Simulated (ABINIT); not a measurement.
# Be2C (Fm-3m): G0W0 in ABINIT against the exchange cutoff, part 2 of 2

How does the gap of Be2C (Fm-3m) converge in the exchange cutoff?

ABINIT 10.8.3; PBE and many-body steps on it, plane waves. Known limits of the many-body steps: not at the basis limit; coarse k mesh.

So far. Step 2 (Screening, 4×4×4 mesh, 21 bands, screening to 130.6 eV): Local fields lower ε∞ by 9 %. On a Γ-centred mesh this coarse the value itself is usually too large, while a short band sum pulls it down.

The database entry behind the starting cell differs from later determinations by our own check (0.1 to 0.3 % short, probably kX units), so it need not match the best structure at ambient conditions.

## 5. 15.2 Ha

Level of this step: G0W0 on PBE, plane waves, norm-conserving pseudopotentials (ABINIT).

The self-energy is evaluated for the states that the input lists, and the levels follow from it, in one-shot runs by the linearised quasiparticle equation.

Input file run.abi:

```
acell 3*1.0 Angstrom
rprim 
  -0.000000000000 2.165000000000 2.165000000000
  2.165000000000 0.000000000000 2.165000000000
  2.165000000000 2.165000000000 -0.000000000000
ntypat 2
znucl 4 6
natom 3
typat 1 1 2
xred 
  0.250000000000 0.250000000000 0.250000000000
  0.750000000000 0.750000000000 0.750000000000
  0.000000000000 0.000000000000 0.000000000000
pp_dirpath "pseudos"
pseudos "Be.upf, C.upf"
ecut 38
ngkpt 4 4 4
nshiftk 1
shiftk 0 0 0
kptopt 1
chksymbreak 0
istwfk *1
occopt 1
irdwfk 1
optdriver 4
nband 21
gwcalctyp 0
ecutsigx 15.2
symsigma 1
nkptgw 2
kptgw 
  0.0000000000 0.0000000000 0.0000000000
  0.5000000000 0.5000000000 0.0000000000
bdgw 
  4 9
  5 8
ecuteps 4.8
irdscr 1
ppmodel 1
indata_prefix "in"
outdata_prefix "out"
tmpdata_prefix "tmp"
```

On the command line:

```sh
OMP_NUM_THREADS=1 mpirun -n 4 abinit run.abi > log
```

The program printed:

```text
.Version 10.8.3 of ABINIT. v10.8.2 released Aug 2026.

 Symmetries : space group Fm -3 m (#225); Bravais cF (face-center cubic)
[... echo of the input left out ...]
== DATASET  1 ==================================================================
-   mpi_nproc: 4, omp_nthreads: 1 (-1 if OMP is not activated)

--- !DatasetInfo
iteration_state: {dtset: 1, }
dimensions: {natom: 3, nkpt: 8, mband: 21, nsppol: 1, nspinor: 1, nspden: 1, mpw: 1540, }
cutoff_energies: {ecut:  38.0, pawecutdg:  -1.0, }
[...]
Band     E0 <VxcDFT>   SigX SigC(E0)      Z dSigC/dE  Sig(E)    E-E0       E
[...]
7   9.189 -11.110  -6.713  -3.476   0.830  -0.205 -10.346   0.764   9.953
        8  13.803 -12.523  -6.716  -4.137   0.824  -0.214 -11.148   1.376  15.178

== END DATASET(S) ==============================================================
================================================================================

 -outvars: echo values of variables after computation  --------
           etotal      0.0000000000E+00
            nband          21
             nkpt           8
          spgroup         225
 [... the other variables as echoed above ...]

 Calculation completed.
```

Wall time 1.8 s (4 MPI ranks of Arm Neoverse V2, shared host); peak memory 0.09 GiB.

Numbers from this step:

```yaml
g0w0_gap_on_the_points_computed: 1.598 eV
starting_gap_on_the_mesh: 1.174 eV
k_of_the_valence_top: 0, 0, 0
k_of_the_conduction_bottom: 0.5, 0.5, 0
least_direct_g0w0_gap_on_the_computed_points: 5.154 eV
```

The gap on the mesh goes from 1.17 eV to 1.60 eV, a correction of +0.42 eV.

## 6. 26.6 Ha

Edit run.abi of step 5 so:

```diff
@@ -27,3 +27,3 @@
 gwcalctyp 0
-ecutsigx 15.2
+ecutsigx 26.6
 symsigma 1
```

The program printed:

```text
.Version 10.8.3 of ABINIT. v10.8.2 released Aug 2026.

 Symmetries : space group Fm -3 m (#225); Bravais cF (face-center cubic)
[... echo of the input left out ...]
== DATASET  1 ==================================================================
-   mpi_nproc: 4, omp_nthreads: 1 (-1 if OMP is not activated)

--- !DatasetInfo
iteration_state: {dtset: 1, }
dimensions: {natom: 3, nkpt: 8, mband: 21, nsppol: 1, nspinor: 1, nspden: 1, mpw: 1540, }
cutoff_energies: {ecut:  38.0, pawecutdg:  -1.0, }
[...]
Band     E0 <VxcDFT>   SigX SigC(E0)      Z dSigC/dE  Sig(E)    E-E0       E
[...]
7   9.189 -11.110  -6.719  -3.476   0.830  -0.205 -10.351   0.759   9.949
        8  13.803 -12.523  -6.863  -4.137   0.824  -0.214 -11.269   1.254  15.057

== END DATASET(S) ==============================================================
================================================================================

 -outvars: echo values of variables after computation  --------
           etotal      0.0000000000E+00
            nband          21
             nkpt           8
          spgroup         225
 [... the other variables as echoed above ...]

 Calculation completed.
```

Elapsed: 1.8 s, on 4 MPI ranks; peak memory 0.1 GiB; 7 s of CPU time.

This step gave:

| Quantity | Value |
| --- | --- |
| G0W0 gap on the points computed | 1.606 eV |
| starting gap on the mesh | 1.174 eV |
| k of the valence top | 0, 0, 0 |
| k of the conduction bottom | 0.5, 0.5, 0 |
| least direct G0W0 gap on the computed points | 5.143 eV |

Against the run before, the gap moves by +0.008 eV.

## 7. 38 Ha

Edit run.abi of step 6 so:

```diff
@@ -27,3 +27,3 @@
 gwcalctyp 0
-ecutsigx 26.6
+ecutsigx 38
 symsigma 1
```

The program printed:

```text
.Version 10.8.3 of ABINIT. v10.8.2 released Aug 2026.

 Symmetries : space group Fm -3 m (#225); Bravais cF (face-center cubic)
[... echo of the input left out ...]
== DATASET  1 ==================================================================
-   mpi_nproc: 4, omp_nthreads: 1 (-1 if OMP is not activated)

--- !DatasetInfo
iteration_state: {dtset: 1, }
dimensions: {natom: 3, nkpt: 8, mband: 21, nsppol: 1, nspinor: 1, nspden: 1, mpw: 1540, }
cutoff_energies: {ecut:  38.0, pawecutdg:  -1.0, }
[...]
Band     E0 <VxcDFT>   SigX SigC(E0)      Z dSigC/dE  Sig(E)    E-E0       E
[...]
7   9.189 -11.110  -6.719  -3.476   0.830  -0.205 -10.351   0.759   9.948
        8  13.803 -12.523  -6.887  -4.137   0.824  -0.214 -11.288   1.235  15.037

== END DATASET(S) ==============================================================
================================================================================

 -outvars: echo values of variables after computation  --------
           etotal      0.0000000000E+00
            nband          21
             nkpt           8
          spgroup         225
 [... the other variables as echoed above ...]

 Calculation completed.
```

It took 1.9 s on 4 MPI ranks; peak memory 0.12 GiB.

This step gave:

| Item | Value |
| --- | --- |
| G0W0 gap on the points computed | 1.606 eV |
| starting gap on the mesh | 1.174 eV |
| k of the valence top | 0, 0, 0 |
| k of the conduction bottom | 0.5, 0.5, 0 |
| least direct G0W0 gap on the computed points | 5.142 eV |

Against the run before, the gap moves by +0.000 eV.

## 8. The runs together

Times are wall times on 4 MPI ranks of Arm Neoverse V2, shared host, good to a factor of about two. A run's time includes the screening step that it read.

```tsv
run	mesh	bands	screening cutoff (eV)	DFT gap (eV)	gap on the mesh (eV)	direct (eV)	ε∞ used	time
3.8 Ha	4×4×4	21	130.6	1.174	1.398	5.109	8.24	4.1 s
7.6 Ha	4×4×4	21	130.6	1.174	1.544	5.176	8.24	4.1 s
15.2 Ha	4×4×4	21	130.6	1.174	1.598	5.154	8.24	4.1 s
26.6 Ha	4×4×4	21	130.6	1.174	1.606	5.143	8.24	4.2 s
38 Ha	4×4×4	21	130.6	1.174	1.606	5.142	8.24	4.2 s
```

## 9. What came out

```
3.8 Ha       : 1.398 eV
7.6 Ha       : 1.544 eV
15.2 Ha      : 1.598 eV
26.6 Ha      : 1.606 eV
38 Ha        : 1.606 eV
known limits : not at the basis limit; coarse k mesh
```

The setting moved: exchange cutoff. From 3.8 Ha to 38 Ha the gap moves by +0.21 eV. It holds to 0.03 eV from 15.2 Ha on. Bands and screening cutoff are coupled, so a series along one setting does not show full convergence. Below the screening cutoff the correlation part is cut too. Bands and cutoff are finite, so the gap is not at the basis limit. The miss can reach some tenths of an eV and take either sign; the mesh is an error of its own. In the G0W0 runs levels were corrected at 2 k points alone, so a gap called «on the mesh» is the least over those, and an edge elsewhere would be missed. The 4×4×4 mesh is coarse for this cell, which bears on the long-range parts of exchange and screening.

[Paths, hosts, dates, memory and timing lines, banners, echoed tables and standing remarks are left out of the program output.]

[Logs are printed without paths, hosts, clocks, repeated set-up lines and the standing remarks that a program may print on its own settings, such as how far it seeks lower states.]

[Runs of the session that timed out or met a known fault of the program may be left out.]

[Hosts, paths, dates, database ids (printed as entryN), source tags and the programs' standing remarks are cut or masked in the printed files.]

[G0W0 gaps are taken among the corrected bands and points alone; a level outside them can change the order at an edge.]

[Where the unnamed code stands beside ABINIT at settings called matched, ABINIT's density can come from a denser mesh and the files from another edition; pairs whose starting gaps differed by over 0.03 eV were left out, so agreement reads better than it is.]
